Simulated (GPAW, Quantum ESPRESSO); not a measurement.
## Near-edge structure at the O K edge of RbHO (Cmc2_1)

Aim: the O K edge of RbHO (Cmc2_1) by two routes, a Lanczos recursion (XSpectra) and a sum over empty bands (GPAW), to see which features are robust.

Calculated with Quantum ESPRESSO 7.5; core-hole supercells, plane-wave PAW LDA (first program; GPAW 26.7.0 follows as the second).

## (1) Set-up

Symmetry: Cmc2_1, No. 36, orthorhombic system. The conventional cell has a = 4.118 Å, b = 10.788 Å, c = 4.203 Å, α = 90.00°, β = 90.00°, γ = 90.00°. Nearest to Rb lie 4 H at 2.81 to 2.82 Å and 7 O at 2.85 to 3.28 Å. O has 3 H at 0.98 to 3.11 Å and 7 Rb at 2.85 to 3.28 Å nearest. Nearest to H lie 2 O at 0.98 to 2.01 Å and 2 H at 2.21 Å and 4 Rb at 2.81 to 2.82 Å. Farther neighbours and most contacts between anions are not listed.

As a file:

```cif
data_structure
_symmetry_space_group_name_H-M 'P 1'
_symmetry_Int_Tables_number 1
_cell_length_a 5.7736
_cell_length_b 5.7736
_cell_length_c 4.2027
_cell_angle_alpha 90.000
_cell_angle_beta 90.000
_cell_angle_gamma 138.216
_cell_volume 93.35
loop_
_atom_site_label
_atom_site_type_symbol
_atom_site_fract_x
_atom_site_fract_y
_atom_site_fract_z
_atom_site_occupancy
Rb1 Rb 0.36179 0.63821 0.76106 1
Rb2 Rb 0.63821 0.36179 0.26106 1
O3 O 0.09821 0.90179 0.73754 1
O4 O 0.90179 0.09821 0.23754 1
H5 H 0.03225 0.96775 0.89679 1
H6 H 0.96775 0.03225 0.39679 1
```

## (2) Ground state of the crystal (Quantum ESPRESSO)

The ground state comes first: it tells whether the system has a gap, which decides how the excited electron is treated.

File scf.in:

```
&control
   calculation='scf', prefix='x', pseudo_dir='../pp', outdir='tmp', tprnfor=.true.
/
&system
   ibrav=0, nat=6, ntyp=4, nbnd=20
   ecutwfc=50, ecutrho=360
   occupations='smearing', smearing='mv', degauss=0.015
/
&electrons
   conv_thr=6.0e-08, electron_maxstep=120
   mixing_beta=0.5
/
ATOMIC_SPECIES
Rb 1.0 Rb.lda-spn-kjpaw.UPF
O3 1.0 O.lda-n-kjpaw.UPF
O 1.0 O.lda-n-kjpaw.UPF
H 1.0 H.lda-n-kjpaw.UPF
CELL_PARAMETERS angstrom
  2.05889630 -5.39404481 0.00000000
  2.05889630 5.39404481 0.00000000
  0.00000000 0.00000000 4.20268733
ATOMIC_POSITIONS crystal
Rb   0.36178992 0.63821008 0.76105990
Rb   0.63821008 0.36178992 0.26105990
O3   0.09820910 0.90179090 0.73753985
O    0.90179090 0.09820910 0.23753985
H    0.03224835 0.96775165 0.89679226
H    0.96775165 0.03224835 0.39679226
K_POINTS automatic
7 7 6 0 0 0
```

File Rb.lda-spn-kjpaw.ld1.in:

```
&input
   title='Rb', zed=37., rel=1, iswitch=3, dft='PZ',
   config='[Kr] 5s1 5p0 4d-1'
/
&inputp
   file_pseudopw='Rb.lda-spn-kjpaw.UPF', author='',
   lpaw=.true.,
   pseudotype=3,
   lloc=-1,
   rcloc=1.5,
   which_augfun='PSQ',
   rmatch_augfun_nc=.true.,
   nlcc=.true.,
   new_core_ps=.true.,
   rcore=1.2,
   tm=.true.,
   lgipaw_reconstruction=.true., use_paw_as_gipaw=.true.
/
6
4S  1  0  2.00  0.00  1.30  1.50  0.0
5S  2  0  1.00  0.00  1.30  1.50  0.0
4P  2  1  6.00  0.00  1.40  1.60  0.0
5P  3  1  0.00  0.00  1.40  1.60  0.0
4D  3  2  0.00  0.05  1.20  1.80  0.0
4D  3  2  0.00  1.00  1.20  1.80  0.0
```

File O.lda-n-kjpaw.ld1.in:

```
&input
   title='O', zed=8., rel=1, iswitch=3, dft='PZ',
   config='[He] 2s2 2p4'
/
&inputp
   file_pseudopw='O.lda-n-kjpaw.UPF', author='',
   lpaw=.true.,
   pseudotype=3,
   lloc=-1,
   rcloc=1.1,
   which_augfun='PSQ',
   rmatch_augfun_nc=.true.,
   nlcc=.true.,
   new_core_ps=.true.,
   rcore=0.7,
   tm=.true.,
   lgipaw_reconstruction=.true., use_paw_as_gipaw=.true.
/
4
2S  1  0  2.00  0.00  1.00  1.30  0.0
2S  1  0  0.00  1.00  1.00  1.30  0.0
2P  2  1  4.00  0.00  0.90  1.35  0.0
2P  2  1  0.00  0.05  0.90  1.35  0.0
```

File H.lda-n-kjpaw.ld1.in:

```
&input
   title='H', zed=1., rel=1, iswitch=3, dft='PZ',
   config='1s1 2p-2'
/
&inputp
   file_pseudopw='H.lda-n-kjpaw.UPF', author='',
   lpaw=.true.,
   pseudotype=3,
   lloc=1,
   which_augfun='PSQ',
   rmatch_augfun_nc=.true.,
   tm=.true.,
   lgipaw_reconstruction=.true., use_paw_as_gipaw=.true.
/
3
1S  1  0  1.00  0.00  0.80  1.00  0.0
1S  1  0  0.00  0.05  0.80  1.00  0.0
2P  2  1 -1.00  0.05  0.75  0.75  0.0
```

The run is started by

```console
$ OMP_NUM_THREADS=1 mpirun --oversubscribe --bind-to none -np 4 pw.x -nk 4 -in scf.in > scf.out
```

The program printed:

```text
     [... banner and references ...]
using ibrav=0 with symmetry is DISCOURAGED, use correct ibrav instead

     G-vector sticks info
     --------------------

     Using Slab Decomposition

     bravais-lattice index     =            0
     lattice parameter (alat)  =      10.9106  a.u.
     unit-cell volume          =     629.9451 (a.u.)^3
     number of atoms/cell      =            6
     number of atomic types    =            4
     number of electrons       =        32.00
     number of Kohn-Sham states=           20
     kinetic-energy cutoff     =      50.0000  Ry
     charge density cutoff     =     360.0000  Ry
     scf convergence threshold =      6.0E-08
     mixing beta               =       0.5000
     number of iterations used =            8  plain     mixing
     Exchange-correlation= SLA  PZ   NOGX NOGC
                           (   1   1   0   0   0   0   0)

     celldm(1)=  10.910575  celldm(2)=   0.000000  celldm(3)=   0.000000
     celldm(4)=   0.000000  celldm(5)=   0.000000  celldm(6)=   0.000000

     crystal axes: (cart. coord. in units of alat)
               a(1) = (   0.356604  -0.934256   0.000000 )
               a(2) = (   0.356604   0.934256   0.000000 )
               a(3) = (   0.000000   0.000000   0.727911 )

     reciprocal axes: (cart. coord. in units 2 pi/alat)
               b(1) = (  1.402117 -0.535185  0.000000 )
               b(2) = (  1.402117  0.535185 -0.000000 )
               b(3) = ( -0.000000  0.000000  1.373794 )

     PseudoPot. #1 for Rb:     Pseudo is Projector augmented-wave + core cor, Zval =  9.0

     ../pp/O.lda-n-kjpaw.UPF
     Pseudo is Projector augmented-wave + core cor, Zval =  6.0
     Shape of augmentation charge: PSQ
     Using radial grid of 1095 points,  4 beta functions with:
                l(1) =   0
                l(2) =   0
                l(3) =   1
                l(4) =   1
     Q(r) pseudized with 0 coefficients

     ../pp/O.lda-n-kjpaw.UPF
     Pseudo is Projector augmented-wave + core cor, Zval =  6.0
     Shape of augmentation charge: PSQ
     Using radial grid of 1095 points,  4 beta functions with:
                l(1) =   0
                l(2) =   0
                l(3) =   1
                l(4) =   1
     Q(r) pseudized with 0 coefficients

     ../pp/H.lda-n-kjpaw.UPF
     Pseudo is Projector augmented-wave, Zval =  1.0
     Shape of augmentation charge: PSQ
     Using radial grid of  929 points,  2 beta functions with:
                l(1) =   0
                l(2) =   0
     Q(r) pseudized with 0 coefficients

     atomic species   valence    mass     pseudopotential
     Rb                9.00     1.00000     Rb( 1.00)
     O3                6.00     1.00000     O ( 1.00)
     O                 6.00     1.00000     O ( 1.00)
     H                 1.00     1.00000     H ( 1.00)

      2 Sym. Ops. (no inversion) found

   Cartesian axes

     site n.     atom                  positions (alat units)
         1        Rb     tau(   1) = (   0.3566036   0.2582471   0.5539839  )
         2        Rb     tau(   2) = (   0.3566036  -0.2582471   0.1900284  )
         3        O3     tau(   3) = (   0.3566036   0.7507509   0.5368634  )
         4        O      tau(   4) = (   0.3566036  -0.7507509   0.1729079  )
         5        H      tau(   5) = (   0.3566036   0.8739994   0.6527850  )
         6        H      tau(   6) = (   0.3566036  -0.8739994   0.2888295  )

     number of k points=    88  Marzari-Vanderbilt smearing, width (Ry)=  0.0150
                       cart. coord. in units 2pi/alat
        k(    1) = (   0.0000000   0.0000000   0.0000000), wk =   0.0068027
        k(    2) = (   0.0000000   0.0000000   0.2289657), wk =   0.0136054
        k(    3) = (   0.0000000   0.0000000   0.4579314), wk =   0.0136054
        k(    4) = (   0.0000000   0.0000000  -0.6868971), wk =   0.0068027
[...]
k = 0.8012 0.0000-0.6869 (  3766 PWs)   bands (ev):

[...]
k = 1.0015 0.0765-0.6869 (  3770 PWs)   bands (ev):

[...]
k =-0.2003-0.3823-0.6869 (  3758 PWs)   bands (ev):

[...]
k = 0.0000-0.3058 0.0000 (  3751 PWs)   bands (ev):

[...]
k = 0.0000-0.3058 0.2290 (  3777 PWs)   bands (ev):

[...]
k = 0.0000-0.3058 0.4579 (  3755 PWs)   bands (ev):

[...]
k = 0.0000-0.3058-0.6869 (  3764 PWs)   bands (ev):

[...]
k = 1.2018 0.0000 0.0000 (  3772 PWs)   bands (ev):

[...]
k = 1.2018 0.0000 0.2290 (  3762 PWs)   bands (ev):

[...]
k = 1.2018 0.0000 0.4579 (  3756 PWs)   bands (ev):

[...]
k = 1.2018 0.0000-0.6869 (  3774 PWs)   bands (ev):

[...]
k =-0.0000-0.4587 0.0000 (  3747 PWs)   bands (ev):

[...]
k =-0.0000-0.4587 0.2290 (  3758 PWs)   bands (ev):

[...]
k =-0.0000-0.4587 0.4579 (  3768 PWs)   bands (ev):

[...]
k =-0.0000-0.4587-0.6869 (  3746 PWs)   bands (ev):

[...]
k =-0.2003 0.0765-0.2290 (  3766 PWs)   bands (ev):

[...]
k =-0.2003 0.0765-0.4579 (  3768 PWs)   bands (ev):

[...]
k =-0.4006 0.1529-0.2290 (  3745 PWs)   bands (ev):

[...]
k =-0.4006 0.1529-0.4579 (  3764 PWs)   bands (ev):

[...]
k =-0.6009 0.2294-0.2290 (  3749 PWs)   bands (ev):

[...]
k =-0.8012 0.1529-0.4579 (  3765 PWs)   bands (ev):

[...]
k = 0.4006-0.3058-0.2290 (  3759 PWs)   bands (ev):

[...]
k = 0.4006-0.3058-0.4579 (  3769 PWs)   bands (ev):

[...]
k = 0.2003-0.2294-0.2290 (  3762 PWs)   bands (ev):

[...]
k = 0.2003-0.2294-0.4579 (  3754 PWs)   bands (ev):

[...]
k =-1.0015 0.0765-0.2290 (  3767 PWs)   bands (ev):

[...]
k =-1.0015 0.0765-0.4579 (  3759 PWs)   bands (ev):

[...]
k = 0.2003-0.3823-0.4579 (  3763 PWs)   bands (ev):

[...]
k =-0.0000-0.3058-0.2290 (  3777 PWs)   bands (ev):

[...]
k =-0.0000-0.3058-0.4579 (  3755 PWs)   bands (ev):

[...]
9.1720   9.6179  10.4400  10.8888

          k = 0.0000-0.4587-0.2290 (  3758 PWs)   bands (ev):

[...]
-5.1023  -5.0902  -0.5037  -0.1526   3.0682   3.2200   3.2696   3.5137
     8.9892   9.1065   9.8728  10.8546

          k = 0.0000-0.4587-0.4579 (  3768 PWs)   bands (ev):

   -21.2640 -21.2403 -12.9668 -12.6080  -5.7669  -5.6886  -5.3499  -5.1371
    -5.1370  -5.0063  -0.6080  -0.3152   3.0514   3.0984   3.1697   3.2912
     9.4644   9.7216  10.3549  11.1109

     the Fermi energy is     4.5655 ev

!    total energy              =    -549.45467334 Ry
     total all-electron energy =    -12212.563417 Ry
     estimated scf accuracy    <       0.00000002 Ry
     smearing contrib. (-TS)   =       0.00000000 Ry
     internal energy E=F+TS    =    -549.45467334 Ry

     The total energy is F=E-TS. E is the sum of the following terms:
     one-electron contribution =     -42.64993528 Ry
     hartree contribution      =      37.58793021 Ry
     xc contribution           =     -54.82036496 Ry
     ewald contribution        =    -122.23252314 Ry
     one-center paw contrib.   =    -367.33978017 Ry

     convergence has been achieved in  13 iterations

     Forces acting on atoms (cartesian axes, Ry/au):

     atom    1 type  1   force =    -0.00000000    0.00041823    0.00123106
     atom    2 type  1   force =     0.00000000   -0.00042103    0.00123080
     atom    3 type  2   force =     0.00000000   -0.01914780   -0.02268230
     atom    4 type  3   force =    -0.00000000    0.01915165   -0.02268632
     atom    5 type  4   force =    -0.00000000    0.02157122    0.02145410
     atom    6 type  4   force =    -0.00000000   -0.02157228    0.02145265

     Total force =     0.060143     Total SCF correction =     0.000213

     XML data file, charge density, pseudopotentials, collected wavefunctions

=------------------------------------------------------------------------------=
   JOB DONE.
=------------------------------------------------------------------------------=
```

Elapsed: 44 s, on 4 MPI ranks of Arm Neoverse V2, shared host; peak memory 0.18 GiB; 3 min of CPU time.

Absorbing atoms carry a label of their own (element plus a letter or digit), as the spectrum program needs them as separate species.

The mesh shows a gap of 3.41 eV, so the hole is first treated in a charged cell, without the excited electron.

## (3) Spectrum without a core hole, O atom 3 (Quantum ESPRESSO)

This cheap baseline ignores the attraction of the hole: it shows the absorber's empty states as they are in the ground state.

The absorber has 1 H at 0.98 Å, 3 Rb at 2.85 to 2.90 Å, 2 Rb at 3.04 Å and 2 Rb at 3.28 Å (8-fold, site symmetry m).

File xspectra.in:

```
&input_xspectra
   calculation='xanes_dipole', edge='K'
   prefix='x', outdir='tmp', xiabs=2, xe0=5.3471
   xonly_plot=.false., x_save_file='xanes.sav'
   xniter=3000, xcheck_conv=20, xerror=0.005
   xcoordcrys=.false., xepsilon(1)=1, xepsilon(2)=0, xepsilon(3)=0
/
&plot
   xnepoint=413, xemin=-10, xemax=45, terminator=.true., cut_occ_states=.true.
   xgamma=0.4
/
&pseudos
   filecore='../O.wfc'
/
&cut_occ
   cut_desmooth=0.1, cut_stepl=0.05, cut_stepu=0.05, cut_ierror=1e-5
/
6 6 5 0 0 0
```

The run is started by

```console
$ OMP_NUM_THREADS=1 mpirun --oversubscribe --bind-to none -np 4 xspectra.x -nk 4 -in xspectra.in > xspectra.out
```

The program printed:

```text
     [... banner and references ...]
Reading input_file

     calculation: xanes_dipole

     xepsilon  [cartesian coordinates]:   1.000000   0.000000   0.000000

     xonly_plot: FALSE
        => complete calculation: Lanczos + spectrum plot

     filecore (core-wavefunction file): ../O.wfc

     main plot parameters:
        cut_occ_states: TRUE
        gamma_mode:  constant
        -> using xgamma [eV]:  0.40
        xemin [eV]: -10.00
        xemax [eV]:  45.00
        xnepoint:  413
        xe0 [eV]:   5.347100 (energy zero read in input file)

[...]
Results of STEP 1 successfully written in x_save_file
     x_save_file name:
     ->  xanes.sav
     x_save_file version:  2

     ... End STEP 1 ...

     ... Begin STEP 2 ...

     The spectrum is calculated using the following parameters:
        xe0 [eV]:    5.3471
        the occupied states are elimintate from the spectrum
        xemin [eV]: -10.00
        xemax [eV]:  45.00
        xnepoint:  413
        constant broadening parameter [eV]:    0.400
        Core level energy [eV]:  -543.1
         (from electron binding energy of neutral atoms in X-ray data booklet)

     Cross-section successfully written in xanes.dat

     ... End STEP 2 ...

                                END JOB XSpectra
```

Wall time 2.3 min (4 MPI ranks); peak memory 0.13 GiB; 9.1 min of CPU time.

The O K spectrum, O atom 3, no core hole (energy from the lowest empty level; intensity scaled to a mean of 1 over the first 20 eV; the points at xe0, where the cut of filled states can leave a spike, are interpolated; polarised curves are means over the symmetry-equivalent atoms):

| E (eV) | isotropic | ε ∥ x | ε ∥ y | ε ∥ z |
| --- | --- | --- | --- | --- |
| -2.0 | 0.04 | 0.04 | 0.04 | 0.04 |
| -1.0 | 0.06 | 0.05 | 0.06 | 0.05 |
| 0.0 | 0.10 | 0.10 | 0.10 | 0.09 |
| 1.0 | 0.24 | 0.23 | 0.24 | 0.25 |
| 2.0 | 0.66 | 0.71 | 0.67 | 0.61 |
| 3.0 | 1.04 | 1.14 | 1.15 | 0.82 |
| 4.0 | 1.38 | 1.44 | 1.44 | 1.27 |
| 5.0 | 1.59 | 1.98 | 1.32 | 1.48 |
| 6.0 | 1.77 | 1.63 | 1.88 | 1.81 |
| 7.0 | 1.59 | 1.15 | 1.55 | 2.06 |
| 8.0 | 1.62 | 1.22 | 1.34 | 2.30 |
| 9.0 | 1.41 | 1.04 | 1.60 | 1.60 |
| 10.0 | 1.17 | 0.52 | 1.63 | 1.38 |
| 11.0 | 0.97 | 0.71 | 1.35 | 0.85 |
| 12.0 | 0.75 | 0.59 | 1.00 | 0.66 |
| 13.0 | 0.83 | 0.53 | 1.27 | 0.69 |
| 14.0 | 0.68 | 0.51 | 0.82 | 0.71 |
| 15.0 | 0.85 | 1.00 | 0.55 | 0.99 |
| 16.0 | 0.88 | 1.21 | 0.67 | 0.77 |
| 17.0 | 0.78 | 1.01 | 0.68 | 0.64 |
| 18.0 | 0.69 | 0.87 | 0.61 | 0.60 |
| 19.0 | 0.72 | 0.95 | 0.67 | 0.52 |
| 20.0 | 0.66 | 0.65 | 0.71 | 0.61 |
| 21.0 | 0.83 | 0.77 | 0.88 | 0.85 |
| 22.0 | 0.83 | 0.72 | 0.89 | 0.89 |
| 23.0 | 0.82 | 0.69 | 0.88 | 0.88 |
| 24.0 | 0.80 | 0.65 | 0.83 | 0.92 |
| 25.0 | 0.80 | 0.60 | 0.76 | 1.03 |
| 26.0 | 0.77 | 0.63 | 0.82 | 0.87 |
| 27.0 | 0.84 | 0.77 | 0.84 | 0.91 |
| 28.0 | 0.88 | 0.78 | 0.91 | 0.94 |
| 29.0 | 0.79 | 0.75 | 0.81 | 0.80 |
| 30.0 | 0.85 | 0.81 | 0.90 | 0.84 |
| 31.0 | 0.72 | 0.64 | 0.81 | 0.71 |
| 32.0 | 0.70 | 0.63 | 0.78 | 0.68 |

Main maxima below 24 eV (height): 2.7 eV (1.07), 6.1 eV (1.78), 8.2 eV (1.64), 13.0 eV (0.83), 15.9 eV (0.89) and 21.4 eV (0.86). A K edge sees empty p states on the absorber.

## (4) Another broadening

The final state's lifetime shortens with energy, so measured features broaden above the edge; the saved Lanczos coefficients are redrawn with a width that grows.

File xspectra_plot.in:

```
&input_xspectra
   calculation='xanes_dipole', edge='K'
   prefix='x', outdir='tmp', xiabs=2, xe0=5.3471
   xonly_plot=.true., x_save_file='xanes.sav'
   xniter=3000, xcheck_conv=20, xerror=0.005
   xcoordcrys=.false., xepsilon(1)=1, xepsilon(2)=0, xepsilon(3)=0
/
&plot
   xnepoint=413, xemin=-10, xemax=45, terminator=.true., cut_occ_states=.true.
   gamma_mode='variable', gamma_energy(1)=4, gamma_energy(2)=25, gamma_value(1)=0.3, gamma_value(2)=2.5
/
&pseudos
   filecore='../O.wfc'
/
&cut_occ
   cut_desmooth=0.1, cut_stepl=0.05, cut_stepu=0.05, cut_ierror=1e-5
/
6 6 5 0 0 0
```

The run is started by

```console
$ OMP_NUM_THREADS=1 xspectra.x -in xspectra_plot.in > xspectra_plot.out
```

The program printed:

```text
     [... banner and references ...]
Reading input_file
     -------------------------------------------------------------------------

     calculation: xanes_dipole

     xonly_plot: TRUE
        => only the spectrum plot

     main plot parameters:
        cut_occ_states: TRUE
        gamma_mode:  variable
        -> first, constant up to point ( 4.00, 0.30) [eV]
        -> then, linear up to point (25.00, 2.50) [eV]
        -> finally, constant up to xemax
        xemin [eV]: -10.00
        xemax [eV]:  45.00
        xnepoint:  413
[...]
xemin [eV]: -10.00
        xemax [eV]:  45.00
        xnepoint:  413
        energy-dependent broadening parameter:
         -> first, constant up to point ( 4.00, 0.30) [eV]
         -> then, linear up to point (25.00, 2.50) [eV]
         -> finally, constant up to xemax
        Core level energy [eV]:  -543.1
         (from electron binding energy of neutral atoms in X-ray data booklet)

     Cross-section successfully written in xanes.dat

     -------------------------------------------------------------------------
                                END JOB XSpectra
     -------------------------------------------------------------------------
[key lines of the parts left out:]
Fermi level [eV]:   3.6441
```

It took 6.9 s on 1 MPI rank; peak memory 0.05 GiB.

With a Lorentzian half width 0.3 eV up to 4 eV, rising linearly to 2.5 eV at 25 eV (counted from xe0, 1.7 eV below the zero used here), the maxima are 2.6 eV (1.14) and 5.9 eV (1.69).

## (5) Reference energy of the supercell (Quantum ESPRESSO)

The photon energy needs a difference of total energies, so the cell and mesh of the coming hole run are first run without a hole.

File scf.in:

```
&control
   calculation='scf', prefix='x', pseudo_dir='../pp', outdir='tmp', tprnfor=.true.
/
&system
   ibrav=0, nat=12, ntyp=3, nbnd=36
   ecutwfc=50, ecutrho=360
   occupations='fixed'
/
&electrons
   conv_thr=1.2e-07, electron_maxstep=120
   mixing_beta=0.5
/
ATOMIC_SPECIES
Rb 1.0 Rb.lda-spn-kjpaw.UPF
O 1.0 O.lda-n-kjpaw.UPF
H 1.0 H.lda-n-kjpaw.UPF
CELL_PARAMETERS angstrom
  2.05889630 -5.39404481 0.00000000
  4.11779260 0.00000000 4.20268733
  -4.11779260 0.00000000 4.20268733
ATOMIC_POSITIONS crystal
Rb   0.72357984 0.69963499 0.06142491
Rb   0.72357984 0.19963499 0.56142491
Rb   0.27642016 0.31142491 0.94963499
Rb   0.27642016 0.81142491 0.44963499
O    0.19641820 0.81966538 0.91787447
O    0.19641820 0.31966538 0.41787448
O    0.80358180 0.16787447 0.06966538
O    0.80358180 0.66787447 0.56966538
H    0.06449670 0.93227196 0.96452030
H    0.06449670 0.43227196 0.46452031
H    0.93550330 0.21452030 0.18227196
H    0.93550330 0.71452030 0.68227196
K_POINTS automatic
4 3 3 0 0 0
```

The run is started by

```console
$ OMP_NUM_THREADS=1 mpirun --oversubscribe --bind-to none -np 4 pw.x -nk 4 -in scf.in > scf.out
```

The program printed:

```text
     [... banner and references ...]
[banner, memory and clock lines left out]
Found identity + (  0.0000  0.5000 -0.5000) symmetry
     This is a supercell, fractional translations are disabled

     G-vector sticks info

     bravais-lattice index     =            0
     lattice parameter (alat)  =      10.9106  a.u.
     unit-cell volume          =    1259.8902 (a.u.)^3
     number of atoms/cell      =           12
     number of atomic types    =            3
[...]
Forces acting on atoms (cartesian axes, Ry/au):

     atom    1 type  1   force =    -0.00000040    0.00046968    0.00127141
     atom    2 type  1   force =     0.00000148    0.00047095    0.00127112
     atom    3 type  1   force =    -0.00000025   -0.00046974    0.00127001
[...]
atom   11 type  3   force =     0.00000039   -0.02153270    0.02144750
     atom   12 type  3   force =     0.00000111   -0.02152880    0.02144509

     Total force =     0.085076     Total SCF correction =     0.000141

     XML data file, charge density, pseudopotentials, collected wavefunctions
[key lines of the parts left out:]
!    total energy              =   -1098.90926360 Ry
convergence has been achieved in  18 iterations
```

Run time: 55 s. Hardware: 4 MPI ranks; peak memory 0.27 GiB; 3.7 min of CPU time.

Reference energy: -332320.779 eV with the cores included.

[end of part 1 of 6]

[Banner, clock and machine lines of the logs are left out without a mark of their own.]

[Logs are printed without paths, hosts, clocks, repeated set-up lines and the standing remarks that a program may print on its own settings, such as how far it seeks lower states.]

[Hosts, paths, dates, database ids (printed as entryN), source tags and the programs' standing remarks are cut or masked in the printed files.]

[Lists of maxima count a maximum above −3 eV only where it reaches 4 % of the highest in the window and stands out from its surroundings by 2 % of it (1.5 % where it reaches 55 %); shoulders and weaker maxima are passed over, and of the rest the first, up to two pre-edge ones and the few strongest are named.]
